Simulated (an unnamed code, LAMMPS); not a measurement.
**What do other settings change for free surface of aqueous N(CH3)4+ and OH-, 6.6 mol of salt per kg of water at 400 K (221 atoms)?**

The cell holds 221 atoms: 20 C, 5 N, 149 H and 47 O. Cell: a = 11.708 Å, b = 11.708 Å, c = 26.471 Å, α = 90.0°, β = 90.0°, γ = 90.0°. 42 H2O, 5 N(CH3)4+, 5 OH- placed at random, at 1.01 g/cm³, as a film with 12 Å of vacuum; overlaps pushed apart, then 10 ps at 440 K with MMFF94 bonds, angles, torsions, charges and radii (Halgren, J. Comput. Chem. 17, 490 (1996)) in harmonic and 12-6 forms; SPC/E water (Berendsen, Grigera and Straatsma, J. Phys. Chem. 91, 6269 (1987)). Snapshot after 20 ps at 400 K and fixed volume. Vacuum lies along c.

Geometry: as in the input.

Reference run: Kohn-Sham DFT, PBE+D3(BJ), PAW (set soft_2), plane waves (unnamed code), cutoff 420 eV, Γ point, fixed occupations.

| Quantity | Value |
| --- | --- |
| r.m.s. force component | 0.7798 eV/Å |
| gap (highest filled to lowest empty level) | 3.069 eV |
| SCF cycles | 9 |
| time | 30 s on 8 threads of Intel Xeon Platinum 8488C (Sapphire Rapids), shared host |

Variants, in no order:
A. functional r2SCAN+D3(BJ) (500 eV)
B. support functions medium
C. dispersion off
D. cutoff 300 eV
E. hamiltonian.xc = "pbesol"

Q: Order the variants from the smallest to the largest r.m.s. change of the forces.

C, B, D, E, A.

| variant | Δ force, r.m.s. (meV/Å) | share of r.m.s. force (%) |
| --- | --- | --- |
| C. dispersion off | 6.18 | 0.792 |
| B. support functions medium | 10.5 | 1.35 |
| D. cutoff 300 eV | 42.4 | 5.43 |
| E. hamiltonian.xc = "pbesol" | 116 | 14.8 |
| A. functional r2SCAN+D3(BJ) (500 eV) | 222 | 28.4 |

[Hosts, paths, dates, database ids (printed as entryN), source tags and the programs' standing remarks are cut or masked in the printed files.]

[The MMFF94 radii named for the starting cell were scaled by 0.96; in molecules described by MMFF94, hydrogen bound to N, O or S took a small fixed 12-6 site in their place.]
